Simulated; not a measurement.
## MgS (Niningerite, Fm-3m): from the cell to its phonons

Wanted: phonon frequencies of MgS (Niningerite, Fm-3m) and what follows from them.

Main program and level: unnamed code; DFT PBEsol, scalar-relativistic, plane waves, PAW.

## (1) The starting structure

Symmetry: Fm-3m, No. 225, cubic system. Conventional cell: a = 5.203 Å, b = 5.203 Å, c = 5.203 Å, α = 90.00°, β = 90.00°, γ = 90.00°. Nearest to Mg lie 6 S at 2.60 Å. S has 6 Mg at 2.60 Å nearest. Farther neighbours and most contacts between anions are not listed.

## (2) Relaxation

The cell and atoms are relaxed, since residual forces and stress would shift the frequencies.

File input.yaml:

```yaml
crystal:
  lattice:
    - [0.0, 2.60165, 2.60165]
    - [2.60165, 0.0, 2.60165]
    - [2.60165, 2.60165, 0.0]
  atoms:
    - { symbol: Mg, position: [0.0, 0.0, 0.0] }
    - { symbol: S, position: [0.5, 0.5, 0.5] }
kpoints:
  mp_grid: { grid: [8, 8, 8] }
hamiltonian:
  xc: pbesol
scf:
  occupations: { method: gaussian, width: 0.02 }
output:
  forces: true
  stress: true
  eigenvalues: true
  write_density: true
  write_potential: true
  elf: true
  volumetric_format: npy
relax:
  adjacent_minimum: "off"
  f_tol: 0.005
  max_steps: 80
  cell: { stress_tol: 0.05 }
```

On the command line:

```bash
dft run input.yaml --threads 4 --pin off --max-ram 7168MiB --backend cpu --events-out ev --progress --plain --runs-dir out
```

Numbers of over 12 decimals in the logs are rounded to 6 here.

The log of the run:

```text
Engine: dft, aarch64-unknown-linux-gnu
Pseudopotentials: kind: paw
Pseudopotential: Mg, paw, valence charge 10, recommended cutoff 420 eV (normal), Mg.paw
Pseudopotential: S, paw, valence charge 6, recommended cutoff 420 eV (normal), S.paw
Functional definition: PBEsol
  exchange = pbesol_x
  correlation = pbesol_c
Crystal: 2 atoms, lattice volume = 35.219 Å³
Basis set: ecut = 420 eV, 701 PW (Γ), exchange–correlation on 50×50×50 points (8 copies of the dense FFT grid, shifted against one another)
Bands: 12, of which v1, the nominal top of the filled ones, is band 8 counted from 1 (7 counted from 0)
Symmetry: 48 space group operations
Space group: Fm-3m (ITA 225), of the structure as read, at distance tolerance 3.3e-5 Å
k-points: 29 of 512
Non-local potential: Mg, projectors of the file, l = 0: 3, l = 1: 2, l = 2: 1
Non-local potential: S, projectors of the file, l = 0: 2, l = 1: 2, l = 2: 2
PAW form: soft (Blöchl's): semilocal exchange-correlation on the pseudo side does not see the compensation charge
PAW frozen core: Mg, regenerated for the run's functional, and the local potential with it (the file was generated under x = pbe(κ = 0.804, μ = 0.219515), c = pbe(β = 0.066725))
PAW frozen core: S, regenerated for the run's functional, and the local potential with it (the file was generated under x = pbe(κ = 0.804, μ = 0.219515), c = pbe(β = 0.066725))
PAW one-centre angular grid: Mg, 110 points (default); XC on 64 Gauss nodes
PAW one-centre angular grid: S, 110 points (default); XC on 64 Gauss nodes
Initial density: superposition of atomic densities (neutral atoms: chi_scale 0, normalization atom), corrected by the library's trained network
Initial wavefunctions: pseudopotential atomic-orbital guess
Functional: x = pbesol(κ = 0.804, μ = 0.123457), c = pbesol(β = 0.046)
SCF iter   1: F=—  HF=-2799.919192 eV  |F-HF|=—  |Δ(HF+E_count)|=         —  Δρ=3.81e-3  dr2=7.16e-3  ethr=1.77e-3  ⟨swp⟩=7.0  Hψ=2150  notcnv=0
preconditioner: auto → none  [insulator: Δε(μ)=2.637 eV  Ē_g=11.644 eV  σ=0.020 eV  W_gap=1.00  n_scr=8 (ndim 8)  ℏωp=17.7 eV  f_vac=0.000  D(μ)=0.00/eV (n_scr^D=0)  ε∞_Penn≈3.3]
SCF iter   2: F=—  HF=-2799.916361 eV  |F-HF|=—  |Δ(HF+E_count)|=   2.83e-3  Δρ=1.14e-3  dr2=3.18e-4  ethr=4.47e-5  ⟨swp⟩=2.1  Hψ=798  notcnv=0
SCF iter   3: F=—  HF=-2799.916362 eV  |F-HF|=—  |Δ(HF+E_count)|=   4.25e-7  Δρ=3.74e-4  dr2=2.73e-5  ethr=1.99e-6  ⟨swp⟩=2.1  Hψ=570  notcnv=0
SCF iter   4: F=—  HF=-2799.916384 eV  |F-HF|=—  |Δ(HF+E_count)|=   2.21e-5  Δρ=4.38e-5  dr2=4.49e-7  ethr=1.70e-7  ⟨swp⟩=1.0  Hψ=348  notcnv=0
iter 5 did not close the SCF: its close was put off for the readings that it lacked (scf_convergence_deferred on its scf_iter line)
SCF iter   5: F=-2799.916384 eV  HF=-2799.916384 eV  |F-HF|=1.45e-9  |Δ(HF+E_count)|=   2.23e-7  Δρ=4.14e-6  dr2=1.69e-9  ethr=2.81e-9  ⟨swp⟩=2.1  Hψ=556  notcnv=0
SCF iter   6: F=-2799.916384 eV  HF=-2799.916384 eV  |F-HF|=0.00e0  |Δ(HF+E_count)|=   1.58e-9  Δρ=2.06e-7  dr2=4.60e-12  ethr=1.06e-11  ⟨swp⟩=4.1  Hψ=1629  notcnv=0
SCF 1 converged in 6 iterations: F = -2799.916384 eV  dr2 = 4.60e-12
  greatest PAW one-centre occupation: 1.000 electrons in one spin orbital (limit 2), on the Mg atom at site 0 (counted from 0), in its partial waves of l = 0
relax step   1: F+E_penalty+E_count = -2799.91638398 eV  Δ(F+E_penalty+E_count) = +0.000e0 eV  max|allowed force component| = 1.233e-30 eV/Å  Δτ_max = 0.0000 Å  P = -0.935 GPa  Ω = 35.219 Å³  (6 SCF iters, accepted)
Crystal: 2 atoms, lattice volume = 34.857 Å³
Initial density: handed on by an earlier stage of this run
Initial wavefunctions: those handed on with the density
iter 1 solved again at ethr=2.37e-7 eV; its pass at ethr=3.10e-3 eV (dr2=3.79e-5 eV) is discarded
SCF iter   1: F=—  HF=-2799.917636 eV  |F-HF|=—  |Δ(HF+E_count)|=         —  Δρ=2.80e-4  dr2=3.45e-5  ethr=2.37e-7  ⟨swp⟩=2.0  Hψ=2460  notcnv=0
preconditioner: auto → none  [insulator: Δε(μ)=2.722 eV  Ē_g=11.737 eV  σ=0.020 eV  W_gap=1.00  n_scr=8 (ndim 8)  ℏωp=17.8 eV  f_vac=0.000  D(μ)=0.00/eV (n_scr^D=0)  ε∞_Penn≈3.3]
SCF iter   2: F=—  HF=-2799.917632 eV  |F-HF|=—  |Δ(HF+E_count)|=   3.51e-6  Δρ=1.29e-4  dr2=5.52e-6  ethr=2.16e-7  ⟨swp⟩=2.0  Hψ=580  notcnv=0
SCF iter   3: F=—  HF=-2799.917631 eV  |F-HF|=—  |Δ(HF+E_count)|=   1.08e-6  Δρ=3.00e-5  dr2=2.81e-7  ethr=3.45e-8  ⟨swp⟩=2.0  Hψ=550  notcnv=0
SCF iter   4: F=-2799.917631 eV  HF=-2799.917631 eV  |F-HF|=7.62e-9  |Δ(HF+E_count)|=   1.62e-8  Δρ=6.22e-6  dr2=1.27e-8  ethr=1.25e-9  ⟨swp⟩=9.2  Hψ=2258  notcnv=0
SCF 2 converged in 4 iterations: F = -2799.917631 eV  dr2 = 1.27e-8
relax step   2: F+E_penalty+E_count = -2799.91763092 eV  Δ(F+E_penalty+E_count) = -1.247e-3 eV  max|allowed force component| = 1.058e-29 eV/Å  Δτ_max = 0.0000 Å  P = -0.152 GPa  Ω = 34.857 Å³  energy of the carried Pulay correction = +1.182e-5 eV  (4 SCF iters, dr2 threshold 2.00e-7 eV, accepted)
Crystal: 2 atoms, lattice volume = 34.788 Å³
Basis set: ecut = 420 eV, 645 PW (Γ), exchange–correlation on 50×50×50 points (8 copies of the dense FFT grid, shifted against one another)
iter 1 solved again at ethr=8.63e-9 eV; its pass at ethr=3.10e-3 eV (dr2=1.38e-6 eV) is discarded
SCF iter   1: F=—  HF=-2799.917657 eV  |F-HF|=—  |Δ(HF+E_count)|=         —  Δρ=5.43e-5  dr2=1.26e-6  ethr=8.63e-9  ⟨swp⟩=2.0  Hψ=2456  notcnv=0
preconditioner: auto → none  [insulator: Δε(μ)=2.726 eV  Ē_g=11.749 eV  σ=0.020 eV  W_gap=1.00  n_scr=8 (ndim 8)  ℏωp=17.8 eV  f_vac=0.000  D(μ)=0.00/eV (n_scr^D=0)  ε∞_Penn≈3.3]
SCF iter   2: F=—  HF=-2799.917666 eV  |F-HF|=—  |Δ(HF+E_count)|=   8.70e-6  Δρ=2.61e-5  dr2=2.19e-7  ethr=7.89e-9  ⟨swp⟩=2.0  Hψ=580  notcnv=0
SCF iter   3: F=-2799.917666 eV  HF=-2799.917666 eV  |F-HF|=2.23e-9  |Δ(HF+E_count)|=   2.98e-8  Δρ=5.43e-6  dr2=9.68e-9  ethr=3.63e-10  ⟨swp⟩=8.7  Hψ=2257  notcnv=0
SCF 3 converged in 3 iterations: F = -2799.917666 eV  dr2 = 9.68e-9
relax step   3: F+E_penalty+E_count = -2799.91766574 eV  Δ(F+E_penalty+E_count) = -3.482e-5 eV  max|allowed force component| = 1.052e-29 eV/Å  Δτ_max = 0.0000 Å  P = +0.003 GPa  Ω = 34.788 Å³  energy of the carried Pulay correction = +1.410e-5 eV  (3 SCF iters, dr2 threshold 5.81e-8 eV, accepted)
Initial wavefunctions: pseudopotential atomic-orbital guess (no wavefunctions were taken with the density)
iter 1 solved again at ethr=4.39e-6 eV; its pass at ethr=3.10e-3 eV (dr2=7.02e-4 eV) is discarded
SCF iter   1: F=—  HF=-2799.917642 eV  |F-HF|=—  |Δ(HF+E_count)|=         —  Δρ=6.25e-6  dr2=7.22e-9  ethr=4.39e-6  ⟨swp⟩=2.2  Hψ=2779  notcnv=0
eigensolver tolerance schedule: the retry pair's looser diagonalisation over-reported the residual by 97283.88 of it (diagonalisation noise at an unbounded share of the residual, at the tolerance the schedule requests for it); recorded, not acted on — ethr = c·dr2/N_el stays at c = 1.0e-1
preconditioner: auto → none  [insulator: Δε(μ)=2.727 eV  Ē_g=11.749 eV  σ=0.020 eV  W_gap=1.00  n_scr=8 (ndim 8)  ℏωp=17.8 eV  f_vac=0.000  D(μ)=0.00/eV (n_scr^D=0)  ε∞_Penn≈3.3]
SCF iter   2: F=—  HF=-2799.917650 eV  |F-HF|=—  |Δ(HF+E_count)|=   8.45e-6  Δρ=3.06e-6  dr2=1.94e-9  ethr=4.51e-11  ⟨swp⟩=4.0  Hψ=835  notcnv=0
SCF iter   3: F=—  HF=-2799.917650 eV  |F-HF|=—  |Δ(HF+E_count)|=  5.83e-10  Δρ=1.27e-6  dr2=2.47e-10  ethr=1.21e-11  ⟨swp⟩=2.5  Hψ=597  notcnv=0
SCF iter   4: F=-2799.917650 eV  HF=-2799.917650 eV  |F-HF|=6.82e-12  |Δ(HF+E_count)|=  2.58e-10  Δρ=2.34e-7  dr2=1.75e-11  ethr=1.00e-12  ⟨swp⟩=4.1  Hψ=1506  notcnv=0
SCF 4 converged in 4 iterations: F = -2799.917650 eV  dr2 = 1.75e-11
relax step   4: F+E_penalty+E_count = -2799.91765007 eV  Δ(F+E_penalty+E_count) = +1.567e-5 eV  max|allowed force component| = 1.045e-29 eV/Å  Δτ_max = 0.0000 Å  P = +0.003 GPa  Ω = 34.788 Å³  stress off target by 3.16e-3 GPa  SCF on the basis re-selected at this cell (its energy is not comparable with the rows above)  (4 SCF iters)
basis re-selected at this cell: Δ(F+E_penalty+E_count) = +1.567e-5 eV, ΔP = +0.000 GPa vs the last step (what re-selecting the basis moved, of the pressure what is left beyond the Pulay correction that the steps carried, after the strain that the cell walked since its last selection, with what the two solves' SCF thresholds leave and, on support functions, any second-order correction that the steps lacked; it is no m [...]
SCF converged after 4 iterations
Free energy (F): -2799.917650 eV
Harris-Foulkes:  -2799.917650 eV  (|F-HF|=6.82e-12)
Internal energy: -2799.917650 eV  (E = F + TS)
E sigma→0 (E₀):  -2799.917650 eV
Fermi energy:    7.841034 eV
--- Per-component energies (eV) ---
  E_band       = -328.625832
  E_kinetic    = 185.159798
  E_local      = -1659.545612  (includes V_loc(G=0)·N_el)
  E_nonlocal   = 124.264926
  E_hartree    = 590.231708
  E_xc         = -126.442642
  E_vxc        = -126.748682  (∫ρ·V_xc dr)
  E_paw        = -865.672632  (= ΣΔE_a)
  E_vpaw       = -32.219721  (= ΣTr[D̂ρ^β])
  E_aug_tail   = -0.000003  (compensation charges beyond the density's cutoff)
  E_ewald      = -1048.034005
  E_core_change = 0.120812  (= ΣΔE_core)
  E_smearing   = -0.000000  (= −TS)
  E_closure    = 0.000000  (closes the sum)
  Σ components = -2799.917650   (vs F -2799.917650, Δ=0.00e0)
--- Forces (eV/Å), atoms counted from 1 ---
  atom   1  Mg    -0.00000000     0.00000000    -0.00000000
  atom   2  S      0.00000000    -0.00000000     0.00000000
  max |Σ_I F_I| component: 1.99e-29 eV/Å
--- Stress (GPa, compression-positive) ---
        0.003158      -0.000000      -0.000000
       -0.000000       0.003158      -0.000000
       -0.000000      -0.000000       0.003158
  P = ⅓ Tr σ = 0.0032 GPa (0.032 kbar)
--- Band table (eV; the first three rows and the last of 29) ---
  k-point 0: bands = [... 4 lower, -6.2739, 6.4777, 6.4777, 6.4777, 10.1678, 14.2831, 14.2831, 14.2831]
  k-point 1: bands = [... 4 lower, -6.1173, 5.4014, 6.3724, 6.3724, 10.9721, 13.9733, 14.5382, 14.5382]
  k-point 2: bands = [... 4 lower, -5.6925, 3.6012, 6.1436, 6.1436, 11.3466, 14.1918, 14.1918, 14.7379]
  k-point 28: bands = [... 4 lower, -4.4807, 3.1486, 3.1486, 4.0526, 11.7237, 14.3091, 14.3091, 14.4836]
--- Relaxed structure (3 steps of the walk, 3 accepted, 1 SCFs on fresh bases) ---
  F+E_penalty+E_count = -2799.91765007 eV   max|allowed force component| = 1.045e-29 eV/Å   (the final SCF, on the basis selected at the relaxed cell)
  cell:  # Å, volume = 34.7878 Å³
    - [0, 2.590991, 2.590991]
    - [2.590991, 0, 2.590991]
    - [2.590991, 2.590991, 0]
  atoms:
    - { symbol: Mg, position: [0, 0, 0] }
    - { symbol: S, position: [0.500000, 0.500000, 0.500000] }
```

Run time: 1.1 s. Hardware: 4 threads of Arm Neoverse V2, shared host; peak memory 0.36 GiB; 3.3 s of CPU time.

Relaxation path:

```tsv
step	energy less that of the first step (eV)	largest force component (eV/Å)	pressure (GPa)	volume (Å³)
1	0.0000	0.0000	-0.94	35.22
2	-0.0012	0.0000	-0.15	34.86
3	-0.0013	0.0000	0.00	34.79
4*	-0.0013	0.0000	0.00	34.79
```

Relaxation steps marked * repeat the geometry before them on a plane-wave basis chosen anew for their cell, so energy and pressure can jump there.

Forces are held to the 48 operations that the run works with; a distortion that breaks them can't arise in this run.

```tsv
conventional cell, symmetrised	before	after	change
a (Å)	5.203	5.182	-0.4 %
b (Å)	5.203	5.182	-0.4 %
c (Å)	5.203	5.182	-0.4 %
volume (Å³/atom)	17.61	17.39	-1.2 %
```

The relaxed structure:

```cif
data_structure
_symmetry_space_group_name_H-M 'P 1'
_symmetry_Int_Tables_number 1
_cell_length_a 3.6642
_cell_length_b 3.6642
_cell_length_c 3.6642
_cell_angle_alpha 60.000
_cell_angle_beta 60.000
_cell_angle_gamma 60.000
_cell_volume 34.79
loop_
_atom_site_label
_atom_site_type_symbol
_atom_site_fract_x
_atom_site_fract_y
_atom_site_fract_z
_atom_site_occupancy
Mg1 Mg 0.00000 0.00000 0.00000 1
S2 S 0.50000 0.50000 0.50000 1
```

This step gave:

```
pressure           : 0.003158 GPa
gap on the k-mesh  : 2.727 eV
volume per atom    : 17.39 Å³
direct gap on mesh : 3.690 eV
```

Electrostatic potential energy in the ac plane of the conventional cell at fractional y = 0.000, with atoms of Mg and S within 0.2 Å of it. With pseudopotentials it is smooth inside the atoms' cores, unlike the true potential.

Ten even steps from '0' (-63 eV) to '9' (10 eV), each cell a mean:
```
04899645479861
57999865799986
89999998999998
99999999999999
78999988899997
45899743689974
54798500389855
54798610489964
57999865799986
89999988999999
99999999999999
88999977899998
36899744589974
03898555479850
```
Columns run along a (5.2 Å; values clipped at the 3rd and 97th percentile), rows up along c (5.2 Å), edges of the conventional cell, whose origin can differ from the input's. Atoms in or near the plane, at fractional coordinates: Mg at (0.00, 0.00), Mg at (0.50, 0.50), S at (0.50, 0.00), S at (0.00, 0.50).

ELF in the ac plane of the conventional cell at fractional y = 0.000, with atoms of Mg and S within 0.2 Å of it. It is the smooth field of the valence electrons, not physical close to the nuclei.

Values, 14 rows by 14 columns, each cell a mean:
```
0.35 0.33 0.10 0.51 0.83 0.80 0.42 0.29 0.68 0.85 0.72 0.19 0.22 0.36
0.25 0.13 0.08 0.40 0.73 0.83 0.80 0.78 0.84 0.80 0.57 0.16 0.08 0.22
0.19 0.19 0.15 0.20 0.47 0.73 0.83 0.85 0.80 0.61 0.29 0.13 0.16 0.19
0.73 0.66 0.42 0.19 0.20 0.40 0.51 0.51 0.46 0.27 0.15 0.29 0.57 0.72
0.85 0.83 0.71 0.42 0.15 0.08 0.10 0.12 0.09 0.09 0.27 0.61 0.80 0.85
0.59 0.78 0.83 0.66 0.19 0.13 0.33 0.35 0.23 0.09 0.46 0.80 0.84 0.68
0.12 0.59 0.85 0.73 0.19 0.25 0.35 0.28 0.35 0.12 0.51 0.85 0.78 0.29
0.29 0.68 0.85 0.72 0.19 0.22 0.36 0.35 0.33 0.10 0.51 0.83 0.80 0.42
0.78 0.84 0.80 0.57 0.16 0.08 0.22 0.25 0.13 0.08 0.40 0.73 0.83 0.80
0.85 0.80 0.61 0.29 0.13 0.16 0.19 0.19 0.19 0.15 0.20 0.47 0.73 0.83
0.51 0.46 0.27 0.15 0.29 0.57 0.72 0.73 0.66 0.42 0.19 0.20 0.40 0.51
0.12 0.09 0.09 0.27 0.61 0.80 0.85 0.85 0.83 0.71 0.42 0.15 0.08 0.10
0.35 0.23 0.09 0.46 0.80 0.84 0.68 0.59 0.78 0.83 0.66 0.19 0.13 0.33
0.28 0.35 0.12 0.51 0.85 0.78 0.29 0.12 0.59 0.85 0.73 0.19 0.25 0.35
```
Columns run along a (5.2 Å), rows up along c (5.2 Å), edges of the conventional cell, whose origin can differ from the input's. Atoms in or near the plane, at fractional coordinates: Mg at (0.00, 0.00), Mg at (0.50, 0.50), S at (0.50, 0.00), S at (0.00, 0.50).

Valence density in the ac plane of the conventional cell at fractional y = 0.000, with atoms of Mg and S within 0.2 Å of it. It is the smooth field of the valence electrons, not physical close to the nuclei.

Ten steps, logarithmic in the rise over the least value, from '_' (0 e/Å³) to '@' (23 e/Å³), each cell a mean:
```
@@**..__::----::--::..__--%%
==::____..::------::______--
__________..::::....________
....__________..__________..
--::..______....______..::::
----::..__::**##==____..----
..----..__==@@@@##....::--::
::--::..__--%%@@**..__::----
----::______--==::____..::--
::....__________________..::
..__________......__________
..______..::::--::..______..
##==____..--------::..__::**
@@##....::--::..----..__==@@
```
Columns run along a (5.2 Å), rows up along c (5.2 Å), edges of the conventional cell, whose origin can differ from the input's. Atoms in or near the plane, at fractional coordinates: Mg at (0.00, 0.00), Mg at (0.50, 0.50), S at (0.50, 0.00), S at (0.00, 0.50).

In this step the volume went from 17.61 to 17.39 Å³/atom.

## (3) Tight relaxation

Phonons need a cell at rest on their own settings, so the relaxation is repeated with tight tolerances on forces and stress on the k mesh and occupations of the first response run.

File input.yaml:

```yaml
crystal:
  lattice:
    - [0.0, 2.5909905693, 2.5909905693]
    - [2.5909905693, 0.0, 2.5909905693]
    - [2.5909905693, 2.5909905693, 0.0]
  atoms:
    - { symbol: Mg, position: [0.0, 0.0, 0.0] }
    - { symbol: S, position: [0.5, 0.5, 0.5] }
kpoints:
  mp_grid: { grid: [8, 8, 8] }
hamiltonian:
  xc: pbesol
scf:
  occupations: { method: fixed }
output:
  forces: true
  stress: true
  eigenvalues: true
relax:
  adjacent_minimum: "off"
  f_tol: 0.001
  max_steps: 60
  cell: { stress_tol: 0.01 }
```

The log of the run:

```text
[...]
Crystal: 2 atoms, lattice volume = 34.788 Å³
Basis set: ecut = 420 eV, 645 PW (Γ), exchange–correlation on 50×50×50 points (8 copies of the dense FFT grid, shifted against one another)
Bands: 12, of which v1, the nominal top of the filled ones, is band 8 counted from 1 (7 counted from 0)
Symmetry: 48 space group operations
[...]
k-points: 29 of 512
[...]
k-point 28: bands = [... 4 lower, -4.4807, 3.1486, 3.1486, 4.0526, 11.7237, 14.3091, 14.3091, 14.4836]
--- Relaxed structure (1 steps of the walk, 1 accepted, 1 SCFs on fresh bases) ---
[...]
cell:  # Å, volume = 34.7878 Å³
    - [0.0, 2.5909905693, 2.5909905693]
    - [2.5909905693, 0.0, 2.5909905693]
    - [2.5909905693, 2.5909905693, 0.0]
  atoms:
    - { symbol: Mg, position: [0.0, 0.0, 0.0] }
    - { symbol: S, position: [0.500000, 0.500000, 0.500000] }
[key lines of the parts left out:]
SCF converged after 7 iterations
Free energy (F): -2799.917650 eV
Fermi energy:    6.477742 eV
P = ⅓ Tr σ = 0.0032 GPa (0.032 kbar)
```

Wall time 0.59 s (4 threads); peak memory 0.35 GiB; 1.7 s of CPU time.

Little changed from the start: no atom moved by 0.005 Å and no cell edge by 0.1 %.

The forces vanish by symmetry and the pressure is 0.003 GPa, within the tolerances set. The cell now holds 17.39 Å³/atom.

(Part 1 of 2 ends here.)

[Logs are printed without paths, hosts, clocks, repeated set-up lines and the standing remarks that a program may print on its own settings, such as how far it seeks lower states.]

[Hosts, paths, dates, database ids (printed as entryN), source tags and the programs' standing remarks are cut or masked in the printed files.]
